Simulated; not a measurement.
**Levels of theory for the phonons of LuAs (Fm-3m)**

Wanted: the same phonon run on LuAs (Fm-3m) at several levels of theory.

Program: an electronic-structure code. Level of theory: DFT PBEsol, scalar-relativistic, plane waves, PAW; PAW set soft_1, in the first sound run; inputs show where later runs differ. Results are calculated unless marked as measured.

## Step 1: Set-up

The structure is cubic, space group Fm-3m (No. 225). Conventional cell: a = 5.676 Å, b = 5.676 Å, c = 5.676 Å, α = 90.00°, β = 90.00°, γ = 90.00°. Nearest to Lu lie 6 As at 2.84 Å. Nearest to As lie 6 Lu at 2.84 Å. Farther neighbours are not listed.

Structure file:

```cif
data_structure
_symmetry_space_group_name_H-M 'P 1'
_symmetry_Int_Tables_number 1
_cell_length_a 4.0138
_cell_length_b 4.0138
_cell_length_c 4.0138
_cell_angle_alpha 60.000
_cell_angle_beta 60.000
_cell_angle_gamma 60.000
_cell_volume 45.73
loop_
_atom_site_label
_atom_site_type_symbol
_atom_site_fract_x
_atom_site_fract_y
_atom_site_fract_z
_atom_site_occupancy
Lu1 Lu 0.50000 0.50000 0.50000 1
As2 As 0.00000 0.00000 0.00000 1
```

## Step 2: Bringing the structure to rest

Harmonic phonons are second derivatives at a point where the forces vanish, and they are wanted at zero stress, so atoms and cell are relaxed first.

Input file input.yaml:

```yaml
crystal:
  lattice:
    - [0.0, 2.838190747, 2.838190747]
    - [2.838190747, 0.0, 2.838190747]
    - [2.838190747, 2.838190747, 0.0]
  atoms:
    - { symbol: Lu, position: [0.5, 0.5, 0.5] }
    - { symbol: As, position: [0.0, 0.0, 0.0] }
kpoints:
  mp_grid: { grid: [12, 12, 12] }
hamiltonian:
  xc: pbesol
  pseudopotentials: { kind: paw, paw: { folder: soft_1 }, xc_functional: pbe }
scf:
  occupations: { method: gaussian, width: 0.1 }
output:
  forces: true
  stress: true
  eigenvalues: true
relax:
  adjacent_minimum: "off"
  f_tol: 0.005
  max_steps: 80
  cell: { stress_tol: 0.05 }
```

The run is started by

```console
$ dft run input.yaml --threads 8 --pin off --max-ram 16384MiB --backend cpu --events-out ev --progress --plain --runs-dir out
```

Numbers of over 12 decimals in the logs are rounded to 6 here.

The program printed:

```text
Engine: dft, aarch64-unknown-linux-gnu
Pseudopotentials: kind: paw
Pseudopotential: Lu, paw, valence charge 25, recommended cutoff 420 eV (normal), soft_1/Lu.paw
Pseudopotential: As, paw, valence charge 15, recommended cutoff 420 eV (normal), soft_1/As.paw
Functional definition: PBEsol
  exchange = pbesol_x
  correlation = pbesol_c
Crystal: 2 atoms, lattice volume = 45.725 Å³
Basis set: ecut = 420 eV, 893 PW (Γ), exchange–correlation on 54×54×54 points (8 copies of the dense FFT grid, shifted against one another)
Bands: 24, of which v1, the nominal top of the filled ones, is band 20 counted from 1 (19 counted from 0)
Symmetry: 48 space group operations
Space group: Fm-3m (ITA 225), of the structure as read, at distance tolerance 3.6e-5 Å
k-points: 72 of 1728
Non-local potential: Lu, projectors of the file, l = 0: 3, l = 1: 2, l = 2: 2, l = 3: 3
Non-local potential: As, projectors of the file, l = 0: 2, l = 1: 2, l = 2: 3, l = 3: 1
PAW form: soft (Blöchl's): semilocal exchange-correlation on the pseudo side does not see the compensation charge
PAW frozen core: Lu, regenerated for the run's functional, and the local potential with it (the file was generated under x = pbe(κ = 0.804, μ = 0.219515), c = pbe(β = 0.066725))
PAW frozen core: As, regenerated for the run's functional, and the local potential with it (the file was generated under x = pbe(κ = 0.804, μ = 0.219515), c = pbe(β = 0.066725))
PAW one-centre angular grid: Lu, 590 points (default); XC on 64 Gauss nodes
PAW one-centre angular grid: As, 590 points (default); XC on 64 Gauss nodes
Initial density: superposition of atomic densities (chi_scale 0.1, normalization cell, long waves kept (reshape's long-wave potential 0.00 eV rms))
Initial wavefunctions: pseudopotential atomic-orbital guess
Functional: x = pbesol(κ = 0.804, μ = 0.123457), c = pbesol(β = 0.046)
SCF iter   1: F=—  HF=-19428.686934 eV  |F-HF|=—  |Δ(HF+E_count)|=         —  Δρ=6.00e-2  dr2=1.75e0  ethr=3.10e-3  ⟨swp⟩=5.1  Hψ=8396  notcnv=0
preconditioner: auto → Kerker (q_TF=auto, 2.668 Å⁻¹)  [metal: Δε(μ)=0.090 eV  Ē_g=19.261 eV  σ=0.100 eV  W_gap=0.46  n_scr=14 (ndim 8)  ℏωp=33.9 eV  f_vac=0.000  D(μ)=0.35/eV (n_scr^D=0)]
SCF iter   2: F=—  HF=-19428.253627 eV  |F-HF|=—  |Δ(HF+E_count)|=   4.33e-1  Δρ=2.92e-2  dr2=3.88e-1  ethr=3.10e-3  ⟨swp⟩=3.7  Hψ=4195  notcnv=0  defer=1
preconditioner: auto → none  [insulator: Δε(μ)=0.149 eV  Ē_g=19.213 eV  σ=0.100 eV  W_gap=0.60  n_scr=14 (ndim 8)  ℏωp=33.9 eV  f_vac=0.000  D(μ)=0.20/eV (n_scr^D=0)  ε∞_Penn≈4.1]
SCF iter   3: F=—  HF=-19428.119760 eV  |F-HF|=—  |Δ(HF+E_count)|=   1.34e-1  Δρ=1.38e-2  dr2=6.08e-2  ethr=9.71e-4  ⟨swp⟩=3.9  Hψ=4669  notcnv=0  defer=1
SCF iter   4: F=—  HF=-19428.045989 eV  |F-HF|=—  |Δ(HF+E_count)|=   7.38e-2  Δρ=4.98e-3  dr2=5.72e-3  ethr=1.52e-4  ⟨swp⟩=3.1  Hψ=4709  notcnv=0  defer=1
SCF iter   5: F=—  HF=-19428.052043 eV  |F-HF|=—  |Δ(HF+E_count)|=   6.05e-3  Δρ=1.96e-3  dr2=9.97e-4  ethr=1.43e-5  ⟨swp⟩=2.5  Hψ=4158  notcnv=0  defer=1
SCF iter   6: F=—  HF=-19428.054085 eV  |F-HF|=—  |Δ(HF+E_count)|=   2.04e-3  Δρ=2.53e-4  dr2=5.03e-5  ethr=2.49e-6  ⟨swp⟩=2.8  Hψ=3457  notcnv=0  defer=1
SCF iter   7: F=—  HF=-19428.054050 eV  |F-HF|=—  |Δ(HF+E_count)|=   3.43e-5  Δρ=1.03e-4  dr2=2.84e-6  ethr=1.26e-7  ⟨swp⟩=3.0  Hψ=3948  notcnv=0  defer=1
SCF iter   8: F=—  HF=-19428.054050 eV  |F-HF|=—  |Δ(HF+E_count)|=   2.65e-7  Δρ=1.21e-5  dr2=2.33e-8  ethr=2.50e-10  ⟨swp⟩=8.2  Hψ=14457  notcnv=0
SCF iter   9: F=-19428.054050 eV  HF=-19428.054050 eV  |F-HF|=3.02e-9  |Δ(HF+E_count)|=   4.44e-8  Δρ=3.86e-6  dr2=4.08e-9  ethr=5.83e-11  ⟨swp⟩=5.7  Hψ=8375  notcnv=0
SCF 1 converged in 9 iterations: F = -19428.054050 eV  dr2 = 4.08e-9
  greatest PAW one-centre occupation: 0.999 electrons in one spin orbital (limit 2), on the As atom at site 1 (counted from 0), in its partial waves of l = 2
relax step   1: F+E_penalty+E_count = -19428.05405042 eV  Δ(F+E_penalty+E_count) = +0.000e0 eV  max|allowed force component| = 5.962e-29 eV/Å  Δτ_max = 0.0000 Å  P = -2.864 GPa  Ω = 45.725 Å³  (9 SCF iters, dr2 threshold 1.00e-7 eV, accepted)
Crystal: 2 atoms, lattice volume = 42.372 Å³
Basis set: ecut = 420 eV, 869 PW (Γ), exchange–correlation on 54×54×54 points (8 copies of the dense FFT grid, shifted against one another)
Initial density: handed on by an earlier stage of this run
Initial wavefunctions: those handed on with the density
iter 1 solved again at ethr=3.79e-5 eV; its pass at ethr=3.10e-3 eV (dr2=1.51e-2 eV) is discarded
SCF iter   1: F=—  HF=-19428.055655 eV  |F-HF|=—  |Δ(HF+E_count)|=         —  Δρ=4.66e-3  dr2=1.54e-2  ethr=3.79e-5  ⟨swp⟩=2.0  Hψ=13227  notcnv=0
preconditioner: auto → none  [insulator: Δε(μ)=0.152 eV  Ē_g=19.638 eV  σ=0.100 eV  W_gap=0.62  n_scr=14 (ndim 8)  ℏωp=35.2 eV  f_vac=0.000  D(μ)=0.22/eV (n_scr^D=0)  ε∞_Penn≈4.2]
SCF iter   2: F=—  HF=-19428.049892 eV  |F-HF|=—  |Δ(HF+E_count)|=   5.76e-3  Δρ=2.00e-3  dr2=1.29e-3  ethr=3.79e-5  ⟨swp⟩=2.7  Hψ=3067  notcnv=0
SCF iter   3: F=—  HF=-19428.049562 eV  |F-HF|=—  |Δ(HF+E_count)|=   3.30e-4  Δρ=7.17e-4  dr2=1.92e-4  ethr=3.23e-6  ⟨swp⟩=2.6  Hψ=4164  notcnv=0
SCF iter   4: F=—  HF=-19428.049503 eV  |F-HF|=—  |Δ(HF+E_count)|=   5.98e-5  Δρ=5.90e-4  dr2=7.40e-5  ethr=4.80e-7  ⟨swp⟩=3.0  Hψ=3982  notcnv=0
SCF iter   5: F=—  HF=-19428.049480 eV  |F-HF|=—  |Δ(HF+E_count)|=   2.25e-5  Δρ=2.18e-4  dr2=1.15e-5  ethr=1.85e-7  ⟨swp⟩=3.0  Hψ=3925  notcnv=0
SCF iter   6: F=—  HF=-19428.049477 eV  |F-HF|=—  |Δ(HF+E_count)|=   3.39e-6  Δρ=7.10e-5  dr2=1.15e-6  ethr=2.87e-8  ⟨swp⟩=2.5  Hψ=3328  notcnv=0
SCF iter   7: F=-19428.049477 eV  HF=-19428.049477 eV  |F-HF|=3.47e-8  |Δ(HF+E_count)|=   8.48e-8  Δρ=9.23e-6  dr2=1.47e-8  ethr=5.00e-10  ⟨swp⟩=9.3  Hψ=11846  notcnv=0
SCF 2 converged in 7 iterations: F = -19428.049477 eV  dr2 = 1.47e-8
relax step   2: F+E_penalty+E_count = -19428.04947653 eV  Δ(F+E_penalty+E_count) = +4.574e-3 eV  max|allowed force component| = 4.015e-28 eV/Å  Δτ_max = 0.0000 Å  P = +3.803 GPa  Ω = 42.372 Å³  energy of the carried Pulay correction = +9.548e-4 eV  (7 SCF iters, dr2 threshold 2.00e-7 eV, rejected (line search))
Crystal: 2 atoms, lattice volume = 44.222 Å³
iter 1 solved again at ethr=1.33e-5 eV; its pass at ethr=3.10e-3 eV (dr2=5.33e-3 eV) is discarded
SCF iter   1: F=—  HF=-19428.071248 eV  |F-HF|=—  |Δ(HF+E_count)|=         —  Δρ=2.70e-3  dr2=5.39e-3  ethr=1.33e-5  ⟨swp⟩=2.0  Hψ=12784  notcnv=0
preconditioner: auto → none  [insulator: Δε(μ)=0.161 eV  Ē_g=12.953 eV  σ=0.100 eV  W_gap=0.61  n_scr=14 (ndim 8)  ℏωp=29.5 eV  f_vac=0.000  D(μ)=0.18/eV (n_scr^D=0)  ε∞_Penn≈6.2]
SCF iter   2: F=—  HF=-19428.069224 eV  |F-HF|=—  |Δ(HF+E_count)|=   2.02e-3  Δρ=1.10e-3  dr2=4.40e-4  ethr=1.33e-5  ⟨swp⟩=2.1  Hψ=2821  notcnv=0
SCF iter   3: F=—  HF=-19428.069114 eV  |F-HF|=—  |Δ(HF+E_count)|=   1.10e-4  Δρ=4.03e-4  dr2=5.73e-5  ethr=1.10e-6  ⟨swp⟩=2.4  Hψ=3520  notcnv=0
SCF iter   4: F=—  HF=-19428.069105 eV  |F-HF|=—  |Δ(HF+E_count)|=   8.65e-6  Δρ=3.04e-4  dr2=2.23e-5  ethr=1.43e-7  ⟨swp⟩=3.0  Hψ=3766  notcnv=0
SCF iter   5: F=—  HF=-19428.069095 eV  |F-HF|=—  |Δ(HF+E_count)|=   9.88e-6  Δρ=3.52e-5  dr2=4.07e-7  ethr=5.58e-8  ⟨swp⟩=3.0  Hψ=3937  notcnv=0
SCF iter   6: F=—  HF=-19428.069093 eV  |F-HF|=—  |Δ(HF+E_count)|=   1.49e-6  Δρ=1.16e-5  dr2=1.93e-8  ethr=1.02e-9  ⟨swp⟩=3.1  Hψ=4034  notcnv=0
SCF iter   7: F=—  HF=-19428.069094 eV  |F-HF|=—  |Δ(HF+E_count)|=   4.66e-8  Δρ=1.90e-6  dr2=4.56e-10  ethr=4.82e-11  ⟨swp⟩=2.6  Hψ=3456  notcnv=0
SCF iter   8: F=—  HF=-19428.069094 eV  |F-HF|=—  |Δ(HF+E_count)|=  2.84e-10  Δρ=4.41e-7  dr2=3.26e-11  ethr=1.14e-12  ⟨swp⟩=3.0  Hψ=3384  notcnv=0
SCF iter   9: F=-19428.069094 eV  HF=-19428.069094 eV  |F-HF|=3.64e-12  |Δ(HF+E_count)|=    0.00e0  Δρ=1.28e-7  dr2=2.26e-12  ethr=1.00e-12  ⟨swp⟩=8.5  Hψ=12083  notcnv=0
SCF 3 converged in 9 iterations: F = -19428.069094 eV  dr2 = 2.26e-12
relax step   3: F+E_penalty+E_count = -19428.06909354 eV  Δ(F+E_penalty+E_count) = -1.504e-2 eV  max|allowed force component| = 2.577e-29 eV/Å  Δτ_max = 0.0000 Å  P = -0.178 GPa  Ω = 44.222 Å³  energy of the carried Pulay correction = +4.192e-4 eV  (9 SCF iters, accepted)
[...]
relax step   4: F+E_penalty+E_count = -19428.06917122 eV  Δ(F+E_penalty+E_count) = -7.768e-5 eV  max|allowed force component| = 2.009e-28 eV/Å  Δτ_max = 0.0000 Å  P = +0.009 GPa  Ω = 44.126 Å³  energy of the carried Pulay correction = +4.465e-4 eV  (4 SCF iters, dr2 threshold 7.90e-8 eV, accepted)
Initial wavefunctions: pseudopotential atomic-orbital guess (no wavefunctions were taken with the density)
iter 1 solved again at ethr=5.98e-9 eV; its pass at ethr=3.10e-3 eV (dr2=2.39e-6 eV) is discarded
SCF iter   1: F=—  HF=-19428.068762 eV  |F-HF|=—  |Δ(HF+E_count)|=         —  Δρ=4.01e-5  dr2=2.20e-7  ethr=5.98e-9  ⟨swp⟩=6.4  Hψ=17905  notcnv=0
preconditioner: auto → none  [insulator: Δε(μ)=0.159 eV  Ē_g=12.968 eV  σ=0.100 eV  W_gap=0.61  n_scr=14 (ndim 8)  ℏωp=29.6 eV  f_vac=0.000  D(μ)=0.18/eV (n_scr^D=0)  ε∞_Penn≈6.2]
SCF iter   2: F=—  HF=-19428.068765 eV  |F-HF|=—  |Δ(HF+E_count)|=   3.59e-6  Δρ=2.50e-5  dr2=1.11e-7  ethr=5.49e-10  ⟨swp⟩=3.6  Hψ=4388  notcnv=0
SCF iter   3: F=—  HF=-19428.068765 eV  |F-HF|=—  |Δ(HF+E_count)|=   2.22e-8  Δρ=9.18e-6  dr2=1.83e-8  ethr=2.78e-10  ⟨swp⟩=3.0  Hψ=3624  notcnv=0
SCF iter   4: F=—  HF=-19428.068765 eV  |F-HF|=—  |Δ(HF+E_count)|=   1.19e-8  Δρ=3.22e-6  dr2=1.72e-9  ethr=4.58e-11  ⟨swp⟩=3.0  Hψ=4124  notcnv=0
SCF iter   5: F=—  HF=-19428.068765 eV  |F-HF|=—  |Δ(HF+E_count)|=   1.03e-9  Δρ=9.48e-7  dr2=1.20e-10  ethr=4.31e-12  ⟨swp⟩=2.8  Hψ=3619  notcnv=0
SCF iter   6: F=-19428.068765 eV  HF=-19428.068765 eV  |F-HF|=0.00e0  |Δ(HF+E_count)|=  1.60e-10  Δρ=1.41e-7  dr2=1.69e-12  ethr=1.00e-12  ⟨swp⟩=9.4  Hψ=13111  notcnv=0
SCF 5 converged in 6 iterations: F = -19428.068765 eV  dr2 = 1.69e-12
relax step   5: F+E_penalty+E_count = -19428.06876549 eV  Δ(F+E_penalty+E_count) = +4.057e-4 eV  max|allowed force component| = 2.085e-28 eV/Å  Δτ_max = 0.0000 Å  P = +0.003 GPa  Ω = 44.126 Å³  stress off target by 2.75e-3 GPa  SCF on the basis re-selected at this cell (its energy is not comparable with the rows above)  (6 SCF iters)
basis re-selected at this cell: Δ(F+E_penalty+E_count) = +4.057e-4 eV, ΔP = -0.006 GPa vs the last step (what re-selecting the basis moved, of the pressure what is left beyond the Pulay correction that the steps carried, after the strain that the cell walked since its last selection, with what the two solves' SCF thresholds leave and, on support functions, any second-order correction that the steps lacked; it is no m [...]
SCF converged after 6 iterations
Free energy (F): -19428.068765 eV
Harris-Foulkes:  -19428.068765 eV  (|F-HF|=0.00e0)
Internal energy: -19428.067879 eV  (E = F + TS)
E sigma→0 (E₀):  -19428.068322 eV
Entropy (-TS):   -0.000887 eV (-0.443 meV/atom)
Fermi energy:    13.637639 eV
--- Per-component energies (eV) ---
  E_band       = -172.568348
  E_kinetic    = 519.935703
  E_local      = -8464.174555  (includes V_loc(G=0)·N_el)
  E_nonlocal   = 292.180770
  E_hartree    = 3822.742568
  E_xc         = -278.634706
  E_vxc        = -328.915109  (∫ρ·V_xc dr)
  E_paw        = -9271.181639  (= ΣΔE_a)
  E_vpaw       = 162.919761  (= ΣTr[D̂ρ^β])
  E_aug_tail   = -0.000023  (compensation charges beyond the density's cutoff)
  E_ewald      = -6051.094311
  E_core_change = 2.158315  (= ΣΔE_core)
  E_smearing   = -0.000887  (= −TS)
  E_closure    = 0.000000  (closes the sum)
  Σ components = -19428.068765   (vs F -19428.068765, Δ=0.00e0)
--- Forces (eV/Å), atoms counted from 1 ---
  atom   1  Lu     0.00000000    -0.00000000    -0.00000000
  atom   2  As    -0.00000000     0.00000000    -0.00000000
  max |Σ_I F_I| component: 3.91e-28 eV/Å
--- Stress (GPa, compression-positive) ---
        0.002748      -0.000000      -0.000000
       -0.000000       0.002748      -0.000000
       -0.000000      -0.000000       0.002748
  P = ⅓ Tr σ = 0.0027 GPa (0.027 kbar)
--- Band table (eV; the first three rows and the last of 72) ---
  k-point 0: bands = [... 16 lower, 8.9893, 14.3698, 14.3698, 14.3698, 15.1300, 15.1300, 15.1300, 16.0972]
  k-point 1: bands = [... 16 lower, 8.9894, 13.4375, 13.8396, 13.8396, 15.3305, 15.3305, 15.4537, 16.6826]
  k-point 2: bands = [... 16 lower, 8.9897, 12.0778, 13.0633, 13.0633, 15.6301, 15.6936, 15.6936, 17.8465]
  k-point 71: bands = [... 16 lower, 8.9890, 10.8130, 10.8130, 10.8868, 16.7391, 16.7391, 17.1182, 18.8901]
--- Relaxed structure (4 steps of the walk, 3 accepted, 1 SCFs on fresh bases) ---
  F+E_penalty+E_count = -19428.06876549 eV   max|allowed force component| = 2.085e-28 eV/Å   (the final SCF, on the basis selected at the relaxed cell)
  cell:  # Å, volume = 44.1257 Å³
    - [0, 2.804706, 2.804706]
    - [2.804706, 0, 2.804706]
    - [2.804706, 2.804706, 0]
  atoms:
    - { symbol: Lu, position: [0.500000, 0.500000, 0.500000] }
    - { symbol: As, position: [0, 0, 0] }
```

It took 4.9 s on 8 threads of Arm Neoverse V1, shared host; peak memory 0.47 GiB.

The steps of the relaxation:

| step | energy less that of the first step (eV) | largest force component (eV/Å) | pressure (GPa) | volume (Å³) |
| --- | --- | --- | --- | --- |
| 1 | 0.0000 | 0.0000 | -2.86 | 45.73 |
| 2 | 0.0046 | 0.0000 | 3.80 | 42.37 |
| 3 | -0.0150 | 0.0000 | -0.18 | 44.22 |
| 4 | -0.0151 | 0.0000 | 0.01 | 44.13 |
| 5* | -0.0147 | 0.0000 | 0.00 | 44.13 |

Relaxation steps marked * repeat the geometry before them on a plane-wave basis chosen anew for their cell, so energy and pressure can jump there. Relaxation step 2 was tried and not accepted.

The run keeps the 48 symmetry operations that it works with, so distortions that break them were not tested.

| conventional cell, symmetrised | before | after | change |
| --- | --- | --- | --- |
| a (Å) | 5.676 | 5.609 | -1.2 % |
| b (Å) | 5.676 | 5.609 | -1.2 % |
| c (Å) | 5.676 | 5.609 | -1.2 % |
| volume (Å³/atom) | 22.86 | 22.06 | -3.5 % |

The relaxed structure:

```xyz
2
Lattice="0.0000 2.8047 2.8047 2.8047 0.0000 2.8047 2.8047 2.8047 0.0000" Properties=species:S:1:pos:R:3 pbc="T T T"
Lu    2.8047    2.8047    2.8047
As    0.0000    0.0000    0.0000
```

This step gave:

```
pressure          : 0.002748 GPa
volume per atom   : 22.06 Å³
gap on the k-mesh : 0 eV
```

In this step the volume went from 22.86 to 22.06 Å³/atom.

## Step 3: Relaxing to small forces for the phonons

Phonons need a cell at rest on their own settings, so the relaxation is repeated with tight tolerances on forces and stress, using the mesh and the filling of the phonon run that follows.

input.yaml, the sections that differ from step 2:

```yaml
crystal:
  lattice:
    - [0.0, 2.804705731, 2.804705731]
    - [2.804705731, 0.0, 2.804705731]
    - [2.804705731, 2.804705731, 0.0]
  atoms:
    - { symbol: Lu, position: [0.5, 0.5, 0.5] }
    - { symbol: As, position: [0.0, 0.0, 0.0] }
scf:
  occupations: { method: methfessel_paxton, width: 0.2 }
relax:
  adjacent_minimum: "off"
  f_tol: 0.001
  max_steps: 60
  cell: { stress_tol: 0.01 }
# kpoints, hamiltonian, output: as in step 2
```

The program printed:

```text
[...]
Crystal: 2 atoms, lattice volume = 44.126 Å³
Basis set: ecut = 420 eV, 869 PW (Γ), exchange–correlation on 54×54×54 points (8 copies of the dense FFT grid, shifted against one another)
Bands: 24, of which v1, the nominal top of the filled ones, is band 20 counted from 1 (19 counted from 0)
Symmetry: 48 space group operations
[...]
k-points: 72 of 1728
[...]
k-point 71: bands = [... 16 lower, 8.9889, 10.8132, 10.8132, 10.8870, 16.7391, 16.7391, 17.1182, 18.8900]
--- Relaxed structure (1 steps of the walk, 1 accepted, 1 SCFs on fresh bases) ---
[...]
cell:  # Å, volume = 44.1257 Å³
    - [0.0, 2.804705731, 2.804705731]
    - [2.804705731, 0.0, 2.804705731]
    - [2.804705731, 2.804705731, 0.0]
  atoms:
    - { symbol: Lu, position: [0.500000, 0.500000, 0.500000] }
    - { symbol: As, position: [0.0, 0.0, 0.0] }
[key lines of the parts left out:]
SCF converged after 5 iterations
Free energy (F): -19428.068117 eV
Fermi energy:    13.633460 eV
P = ⅓ Tr σ = 0.0059 GPa (0.059 kbar)
```

Wall time 2.1 s (8 threads); peak memory 0.46 GiB; 13 s of CPU time.

Little changed from the start: no atom moved by 0.005 Å and no cell edge by 0.1 %.

This step gave:

```yaml
pressure: 0.005943 GPa
```

The forces vanish by symmetry and the pressure is 0.006 GPa, within the tolerances set. The cell now holds 22.06 Å³/atom.

(Part 1 of 2 ends here.)

[Logs are printed without paths, hosts, clocks, repeated set-up lines and the standing remarks that a program may print on its own settings, such as how far it seeks lower states.]

[Hosts, paths, dates, database ids (printed as entryN), source tags and the programs' standing remarks are cut or masked in the printed files.]
